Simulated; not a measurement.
**Charge state 0 of V_B-H3 in BP (F-43m)**

Wanted: the geometry of V_B-H3 at charge 0 in BP (F-43m), and the states that it brings. We take a cell of 250 host atoms with 1 B taken out and 3 H put in.

Calculated with an electronic-structure code; plane-wave PAW DFT, LDA; relaxation and single points of a defect supercell.

## Step 1: The starting structure

The cell holds 252 atoms: 124 B, 125 P and 3 H. Its edges and angles: a = 15.876 Å, b = 15.876 Å, c = 15.876 Å, α = 60.0°, β = 60.0°, γ = 60.0°. It derives from BP (space group F-43m). Nearest the centre at fractional (0.400, 0.600, 0.400): H251 at 0.52 Å, H250 at 0.52 Å, H252 at 0.52 Å, P126 at 1.94 Å, P135 at 1.94 Å, P86 at 1.94 Å, P134 at 1.94 Å, B127 at 3.18 Å.

Screening for the image-charge correction: ε∞ = 9.30, ε0 = 9.45, computed on the host (DFPT, PBEsol, on the LDA cell), and a cell off the functional's own equilibrium shifts the ionic part.

The cell's shortest repeat is 15.9 Å.

The total moment is held at 2 μB.

## Step 2: Geometry, LDA

Random displacements of about 0.05 Å break the site symmetry at the start, so that the relaxation can reach a distorted minimum if there is one. Forces are taken at the zone centre alone. The moment is locked at 2 μB to get this spin state; other moments, where tried, are runs of their own.

Contents of q0_M2.relax_smeared/input.yaml:

```yaml
crystal:
  lattice:
    - [0.0, 2.24515752, 2.24515752]
    - [2.24515752, 0.0, 2.24515752]
    - [2.24515752, 2.24515752, 0.0]
  atoms:
    - { symbol: B, position: [0.0, 0.0, 0.0] }
    - { symbol: P, position: [0.25, 0.25, 0.25] }
  supercell: [5, 5, 5]
  defects:
    - { vacancy: 134 }
    - { interstitial: { symbol: H, position: [0.35959, 0.61347, 0.41347] } }
    - { interstitial: { symbol: H, position: [0.41347, 0.55959, 0.41347] } }
    - { interstitial: { symbol: H, position: [0.41347, 0.61347, 0.35959] } }
basis:
  ecutwfc: 420
  xc_grid: 2
hamiltonian:
  xc: lda
kpoints:
  mp_grid: { grid: [1, 1, 1] }
magnetization:
  spin_polarized: true
  initial_magnetization: 2
  spin_locking: { lock_magnetization: hard }
scf:
  occupations: { method: fermi_dirac, width: 0.01 }
  max_iter: 60
output:
  forces: true
  charged_corrections:
    epsilon: 9.3
    static_epsilon: 9.45
    defect_position: [0.4, 0.6, 0.4]
relax:
  f_tol: 0.01
  max_steps: 80
  random_displacement: { amplitude: 0.05, seed: 8 }
checkpoint:
  write: "../q0_M2.relax_smeared.run"
  compress: false
  write_wavefunctions: true
  write_every: 100000
```

Started as:

```sh
$ dft run input.yaml --threads 4 --pin off --max-ram 18841MiB --backend cpu --events-out ev --progress --plain --runs-dir out
```

Numbers of over 12 decimals in the logs are rounded to 6 here.

Log:

```text
[... repeated set-up lines and file paths are left out, and long positions are rounded to six places ...]
Engine: dft, aarch64-unknown-linux-gnu
Pseudopotentials: kind: paw
Pseudopotential: B, paw, valence charge 3, recommended cutoff 420 eV (normal), B.paw
Pseudopotential: P, paw, valence charge 5, recommended cutoff 420 eV (normal), P.paw
Pseudopotential: H, paw, valence charge 1, recommended cutoff 420 eV (normal), H.paw
Functional definition: SPW92
  exchange = slater_x
  correlation = pw_c
Crystal: 252 atoms, lattice volume = 2829.310 Å³
Basis set: ecut = 420 eV, 55345 PW (Γ), exchange–correlation on 216×216×216 points (8 copies of the dense FFT grid, shifted against one another)
Bands: 753, of which v1, the nominal top of the filled ones, is band 500 counted from 1 (499 counted from 0)
Symmetry: 1 space group operations
k-points: 1
Non-local potential: B, projectors of the file, l = 0: 2, l = 1: 2, l = 2: 1
Non-local potential: P, projectors of the file, l = 0: 2, l = 1: 2, l = 2: 2
Non-local potential: H, projectors of the file, l = 0: 2, l = 1: 1
PAW form: soft (Blöchl's): semilocal exchange-correlation on the pseudo side does not see the compensation charge
PAW frozen core: B, regenerated for the run's functional, and the local potential with it (the file was generated under x = pbe(κ = 0.804, μ = 0.219515), c = pbe(β = 0.066725))
PAW frozen core: P, regenerated for the run's functional, and the local potential with it (the file was generated under x = pbe(κ = 0.804, μ = 0.219515), c = pbe(β = 0.066725))
PAW one-centre angular grid: B, 110 points (default); XC on 64 Gauss nodes
PAW one-centre angular grid: P, 110 points (default); XC on 64 Gauss nodes
PAW one-centre angular grid: H, 110 points (default); XC on 64 Gauss nodes
Initial density: superposition of atomic densities (chi_scale 0.1, normalization cell)
Starting moments: Σ|m| = 2 μB on 252 of 252 sites
Initial wavefunctions: pseudopotential atomic-orbital guess
Functional: x = slater, c = lda
SCF iter   1: F=—  HF=-109562.007009 eV  |F-HF|=—  |Δ(HF+E_count)|=         —  Δρ=4.84e-2 (↑4.84e-2 ↓4.84e-2)  dr2=2.88e2  dr2_m=5.89e-2  M=2.000 μB ∫|m|=2.004 μB  β_m=0.30  ethr=3.10e-3  ⟨swp⟩=7.0  Hψ=7662  notcnv=0  defer=136
preconditioner: auto → Resta (q_TF=auto, 2.294 Å⁻¹)  ε∞=4.9  [insulator: Δε(μ)=0.181 eV  Ē_g=11.164 eV  σ=0.010 eV  W_gap=1.00  n_scr=560 (ndim 8)  ℏωp=22.1 eV  f_vac=0.000  D(μ)=0.02/eV (n_scr^D=0)  ε∞_Penn≈4.9]
spin=Collinear: Resta preconditioning applied to the charge; magnetization (m = ρ↑ − ρ↓) channel mixes plain (no charge-response kernel on spin).
SCF iter   2: F=—  HF=-109500.942843 eV  |F-HF|=—  |Δ(HF+E_count)|=    6.11e1  Δρ=3.17e-2 (↑3.17e-2 ↓3.17e-2)  dr2=1.19e2  dr2_m=1.10e-2  M=2.000 μB ∫|m|=2.003 μB  β_m=0.56  ethr=3.10e-3  ⟨swp⟩=2.0  Hψ=2749  notcnv=0  defer=485
SCF iter   3: F=—  HF=-109457.370383 eV  |F-HF|=—  |Δ(HF+E_count)|=    4.36e1  Δρ=5.92e-3 (↑5.66e-3 ↓5.92e-3)  dr2=4.67e0  dr2_m=1.34e-2  M=2.000 μB ∫|m|=2.027 μB  β_m=0.68  ethr=3.10e-3  ⟨swp⟩=4.5  Hψ=2065  notcnv=0  defer=485
SCF iter   4: F=—  HF=-109456.303062 eV  |F-HF|=—  |Δ(HF+E_count)|=    1.07e0  Δρ=2.24e-3 (↑1.45e-3 ↓2.24e-3)  dr2=1.42e0  dr2_m=1.51e-2  M=2.000 μB ∫|m|=2.025 μB  β_m=0.62  ethr=4.67e-4  ⟨swp⟩=3.0  Hψ=2798  notcnv=0  defer=485
SCF iter   5: F=—  HF=-109456.143444 eV  |F-HF|=—  |Δ(HF+E_count)|=   1.60e-1  Δρ=8.43e-4 (↑7.28e-4 ↓8.43e-4)  dr2=5.74e-2  dr2_m=1.00e-3  M=2.000 μB ∫|m|=2.025 μB  β_m=0.81  ethr=1.42e-4  ⟨swp⟩=3.0  Hψ=1811  notcnv=0  defer=485
SCF iter   6: F=—  HF=-109456.148018 eV  |F-HF|=—  |Δ(HF+E_count)|=   4.57e-3  Δρ=2.46e-4 (↑1.67e-4 ↓2.46e-4)  dr2=1.00e-2  dr2_m=1.48e-4  M=2.000 μB ∫|m|=2.029 μB  β_m=0.78  ethr=5.74e-6  ⟨swp⟩=3.5  Hψ=2777  notcnv=0  defer=486
SCF iter   7: F=—  HF=-109456.147333 eV  |F-HF|=—  |Δ(HF+E_count)|=   6.85e-4  Δρ=6.62e-5 (↑4.79e-5 ↓6.62e-5)  dr2=6.30e-4  dr2_m=1.09e-5  M=2.000 μB ∫|m|=2.029 μB  β_m=0.81  ethr=1.00e-6  ⟨swp⟩=2.5  Hψ=1799  notcnv=0  defer=485
SCF iter   8: F=—  HF=-109456.147349 eV  |F-HF|=—  |Δ(HF+E_count)|=   1.63e-5  Δρ=1.45e-5 (↑1.14e-5 ↓1.45e-5)  dr2=2.32e-5  dr2_m=5.73e-7  M=2.000 μB ∫|m|=2.029 μB  β_m=0.87  ethr=6.30e-8  ⟨swp⟩=2.0  Hψ=2050  notcnv=0  defer=485
SCF iter   9: F=—  HF=-109456.147348 eV  |F-HF|=—  |Δ(HF+E_count)|=   1.04e-6  Δρ=4.19e-6 (↑2.47e-6 ↓4.19e-6)  dr2=2.65e-6  dr2_m=8.11e-8  M=2.000 μB ∫|m|=2.028 μB  β_m=0.84  ethr=2.50e-10  ⟨swp⟩=4.0  Hψ=3524  notcnv=0
SCF iter  10: F=-109456.147347 eV  HF=-109456.147348 eV  |F-HF|=1.33e-7  |Δ(HF+E_count)|=   2.63e-7  Δρ=1.15e-6 (↑5.60e-7 ↓1.15e-6)  dr2=1.78e-7  dr2_m=8.37e-9  M=2.000 μB ∫|m|=2.028 μB  ethr=2.50e-10  ⟨swp⟩=3.5  Hψ=3279  notcnv=0
SCF 1 converged in 10 iterations: F = -109456.147347 eV  dr2 = 1.78e-7
  greatest PAW one-centre occupation: 0.781 electrons in one spin orbital (limit 2), on the P atom at site 134 (counted from 0), in its partial waves of l = 0
relax step   1: F+E_penalty+E_count = -109456.14734746 eV  Δ(F+E_penalty+E_count) = +0.000e0 eV  max|allowed force component| = 5.983e0 eV/Å  Δτ_max = 0.0000 Å  (10 SCF iters, dr2 threshold 2.50e-6 eV, accepted)
[... the SCF cycles and remarks between the steps are left out from here to the last step ...]
relax step   2: F+E_penalty+E_count = -109463.62914386 eV  Δ(F+E_penalty+E_count) = -7.482e0 eV  max|allowed force component| = 2.722e0 eV/Å  Δτ_max = 0.1896 Å  (6 SCF iters, dr2 threshold 1.00e-4 eV, accepted)
relax step   3: F+E_penalty+E_count = -109466.01003431 eV  Δ(F+E_penalty+E_count) = -2.381e0 eV  max|allowed force component| = 7.647e-1 eV/Å  Δτ_max = 0.2000 Å  (6 SCF iters, dr2 threshold 1.00e-4 eV, accepted)
relax step   4: F+E_penalty+E_count = -109466.22657218 eV  Δ(F+E_penalty+E_count) = -2.165e-1 eV  max|allowed force component| = 2.031e-1 eV/Å  Δτ_max = 0.2000 Å  (5 SCF iters, dr2 threshold 4.62e-5 eV, accepted)
relax step   5: F+E_penalty+E_count = -109466.24122707 eV  Δ(F+E_penalty+E_count) = -1.465e-2 eV  max|allowed force component| = 1.421e-1 eV/Å  Δτ_max = 0.0523 Å  (5 SCF iters, dr2 threshold 2.91e-6 eV, accepted)
relax step   6: F+E_penalty+E_count = -109466.24363562 eV  Δ(F+E_penalty+E_count) = -2.409e-3 eV  max|allowed force component| = 2.759e-2 eV/Å  Δτ_max = 0.0326 Å  (5 SCF iters, dr2 threshold 1.43e-6 eV, accepted)
relax step   7: F+E_penalty+E_count = -109466.24341568 eV  Δ(F+E_penalty+E_count) = +2.199e-4 eV  max|allowed force component| = 1.324e-2 eV/Å  Δτ_max = 0.0119 Å  (5 SCF iters, rejected (line search))
SCF iter   1: F=—  HF=-109466.243908 eV  |F-HF|=—  |Δ(HF+E_count)|=         —  Δρ=5.18e-5 (↑4.89e-5 ↓5.18e-5)  dr2=2.01e-4  dr2_m=7.79e-7  M=2.000 μB ∫|m|=2.026 μB  β_m=0.30  ethr=1.85e-7  ⟨swp⟩=5.0  Hψ=3474  notcnv=0  defer=482
SCF iter   2: F=—  HF=-109466.243880 eV  |F-HF|=—  |Δ(HF+E_count)|=   2.79e-5  Δρ=3.63e-5 (↑3.49e-5 ↓3.63e-5)  dr2=9.19e-5  dr2_m=2.37e-7  M=2.000 μB ∫|m|=2.026 μB  β_m=0.63  ethr=2.01e-8  ⟨swp⟩=1.0  Hψ=1732  notcnv=0  defer=482
SCF iter   3: F=—  HF=-109466.243959 eV  |F-HF|=—  |Δ(HF+E_count)|=   7.88e-5  Δρ=5.14e-6 (↑3.97e-6 ↓5.14e-6)  dr2=5.02e-6  dr2_m=4.01e-8  M=2.000 μB ∫|m|=2.026 μB  β_m=0.60  ethr=9.19e-9  ⟨swp⟩=2.0  Hψ=2018  notcnv=0  defer=482
SCF iter   4: F=—  HF=-109466.243958 eV  |F-HF|=—  |Δ(HF+E_count)|=   7.07e-7  Δρ=1.05e-6 (↑1.03e-6 ↓1.05e-6)  dr2=1.01e-7  dr2_m=5.50e-10  M=2.000 μB ∫|m|=2.026 μB  β_m=0.70  ethr=5.02e-10  ⟨swp⟩=2.5  Hψ=1830  notcnv=0  defer=482
SCF iter   5: F=-109466.243958 eV  HF=-109466.243958 eV  |F-HF|=2.40e-9  |Δ(HF+E_count)|=   6.69e-9  Δρ=3.22e-7 (↑3.22e-7 ↓3.20e-7)  dr2=9.91e-9  dr2_m=3.01e-11  M=2.000 μB ∫|m|=2.026 μB  ethr=1.00e-11  ⟨swp⟩=3.5  Hψ=3459  notcnv=0
SCF 8 converged in 5 iterations: F = -109466.243958 eV  dr2 = 9.91e-9
relax step   8: F+E_penalty+E_count = -109466.24395807 eV  Δ(F+E_penalty+E_count) = -3.225e-4 eV  max|allowed force component| = 2.599e-3 eV/Å  Δτ_max = 0.0058 Å  (5 SCF iters, accepted)
NSCF: frozen V_eff on 1 k-points
the band table was solved once a step of the walk had ended and its energy, with any forces and stress, was formed, with the checks that follow a solve (6651 applications of the Hamiltonian). They found nothing against the state; [...]
SCF converged after 5 iterations
Magnetization: 2.0000 μB (501.0000 up, 499.0000 down)
Absolute magnetization: 2.0283 μB (∫|ρ↑−ρ↓|, with the PAW one-centre terms)
Spin contamination: 0.0005 ħ² per cell (⟨S²⟩ above its minimum at these occupations)
Per-site moments (μB) at R_I (Å): [(0.00156237, 0.801368), (0.00136659, 0.801147), (0.00132423, 0.801152), [... 249 left out ...]
Free energy (F): -109466.243958 eV
Harris-Foulkes:  -109466.243958 eV  (|F-HF|=2.40e-9)
Internal energy: -109466.243049 eV  (E = F + TS)
E sigma→0 (E₀):  -109466.243504 eV
Entropy (-TS):   -0.000909 eV (-0.004 meV/atom)
Fermi energy:    10.103365 (↑ 10.569212, ↓ 9.582369) eV
--- Per-component energies (eV) ---
  E_band       = 2900.706652
  E_kinetic    = 15491.184873
  E_local      = -8565.813670  (includes V_loc(G=0)·N_el)
  E_nonlocal   = 5877.990400
  E_hartree    = 2100.944578
  E_xc         = -11872.027960
  E_vxc        = -12663.618553  (∫ρ·V_xc dr)
  E_paw        = -76526.561292  (= ΣΔE_a)
  E_vpaw       = -1440.921707  (= ΣTr[D̂ρ^β])
  E_aug_tail   = -0.003711  (compensation charges beyond the density's cutoff)
  E_ewald      = -35992.308655
  E_core_change = 20.352388  (= ΣΔE_core)
  E_smearing   = -0.000909  (= −TS)
  E_closure    = -0.000000  (closes the sum)
  Σ components = -109466.243958   (vs F -109466.243958, Δ=0.00e0)
--- Forces (eV/Å), atoms counted from 1 ---
  atom   1  B      0.00006566     0.00018363     0.00017867
  atom   2  P      0.00003757    -0.00031827    -0.00008296
  [... 83 atoms left out ...]
  atom  86  P      0.00161842    -0.00063740    -0.00032579
  [... 39 atoms left out ...]
  atom 126  P      0.00035982     0.00131165    -0.00027743
  atom 127  B     -0.00082039     0.00047189    -0.00121105
  [... 6 atoms left out ...]
  atom 134  P     -0.00003718     0.00015415     0.00143852
  atom 135  P      0.00208381     0.00213790     0.00188598
  atom 136  B     -0.00111159    -0.00082552    -0.00128436
  [... 37 atoms left out ...]
  atom 174  B      0.00065841    -0.00133665     0.00092632
  [... 75 atoms left out ...]
  atom 250  H      0.00028853    -0.00108908    -0.00050303
  atom 251  H     -0.00055014     0.00069508    -0.00175478
  atom 252  H     -0.00259961    -0.00220739    -0.00088648
  max |Σ_I F_I| component: 1.85e-4 eV/Å
--- Band table (eV) ---
  k-point 0 ↑: bands = ["-6.2145", "-5.5047", "-5.5045", "-5.5032", [... 745 left out ...] "15.9302", "15.9304", "15.9362", "15.9447"]
  k-point 0 ↓: bands = ["-6.2047", "-5.4955", "-5.4953", "-5.4905", [... 745 left out ...] "15.9388", "15.9390", "15.9464", "15.9542"]
--- Relaxed structure (8 steps of the walk, 7 accepted, 0 SCFs on fresh bases) ---
  F+E_penalty+E_count = -109466.24395807 eV   max|allowed force component| = 2.599e-3 eV/Å
  atoms:
    - { symbol: B, position: [7.79601293562076e-6, -0.000136, -0.000293] }
    - { symbol: P, position: [0.050081, 0.049838, 0.049780] }
    [... 83 atoms left out ...]
    - { symbol: P, position: [0.233279, 0.656668, 0.456627] }
    [... 39 atoms left out ...]
    - { symbol: P, position: [0.456953, 0.433024, 0.456598] }
    - { symbol: B, position: [0.400052, 0.395586, 0.603812] }
    [... 6 atoms left out ...]
    - { symbol: P, position: [0.456932, 0.656703, 0.233063] }
    - { symbol: P, position: [0.453023, 0.652771, 0.452702] }
    - { symbol: B, position: [0.399570, 0.599323, 0.600591] }
    [... 37 atoms left out ...]
    - { symbol: B, position: [0.604164, 0.395538, 0.399747] }
    [... 75 atoms left out ...]
    - { symbol: H, position: [0.340014, 0.632343, 0.432388] }
    - { symbol: H, position: [0.432741, 0.539761, 0.432252] }
    - { symbol: H, position: [0.432960, 0.632823, 0.339760] }
```

Wall time 18 min (4 threads of Arm Neoverse V2, shared host); peak memory 10 GiB; 71 min of CPU time.

The steps of the relaxation:

| step | energy less that of the first step (eV) | largest force component (eV/Å) |
| --- | --- | --- |
| 1 | 0.0000 | 5.9831 |
| 2 | -7.4818 | 2.7223 |
| 3 | -9.8627 | 0.7647 |
| 4 | -10.0792 | 0.2031 |
| 5 | -10.0939 | 0.1421 |
| 6 | -10.0963 | 0.0276 |
| 7 | -10.0961 | 0.0132 |
| 8 | -10.0966 | 0.0026 |

Relaxation step 7 was tried and not accepted.

The atoms that moved most (Å, from the sites as typed, ahead of the random displacement, the mean shift of all atoms taken out):

| atom | dx | dy | dz | length |
| --- | --- | --- | --- | --- |
| H252 | -0.002 | -0.003 | 0.436 | 0.436 |
| H251 | -0.008 | 0.428 | -0.006 | 0.428 |
| H250 | 0.428 | -0.007 | -0.008 | 0.428 |
| P126 | -0.113 | 0.153 | -0.113 | 0.221 |
| P86 | 0.153 | -0.113 | -0.113 | 0.221 |
| P134 | -0.112 | -0.112 | 0.153 | 0.220 |
| P135 | 0.065 | 0.065 | 0.065 | 0.112 |
| B142 | -0.003 | -0.050 | 0.045 | 0.067 |

The largest force component ends at 0.0026 eV/Å, within the tolerance of 0.01 eV/Å. The energy fell by 10.10 eV, counted from the randomly displaced start.

The atoms nearest to the centre after the run:

| atom | distance (Å) |
| --- | --- |
| H250 | 0.849 |
| H251 | 0.852 |
| H252 | 0.857 |
| P135 | 2.055 |
| P86 | 2.161 |
| P134 | 2.164 |
| P126 | 2.165 |
| B136 | 3.176 |
| B144 | 3.176 |
| B184 | 3.178 |
| B85 | 3.192 |
| B133 | 3.193 |
| B125 | 3.194 |

Neighbours of the added atoms: H250: P86 1.42, H251 1.47, H252 1.47 Å; H251: P126 1.42, H250 1.47, H252 1.47 Å; H252: P134 1.42, H251 1.47, H250 1.47 Å.

(Continued in part 2 of 2.)

[Logs are printed without paths, hosts, clocks, repeated set-up lines and the standing remarks that a program may print on its own settings, such as how far it seeks lower states.]

[Hosts, paths, dates, database ids (printed as entryN), source tags and the programs' standing remarks are cut or masked in the printed files.]

[A defect's name tells the site on which it was built; relaxed atoms can leave that site.]

[For some hosts the program warned that the k-mesh of the response run may be too coarse for force constants and the static dielectric constant; such warnings are not shown here.]
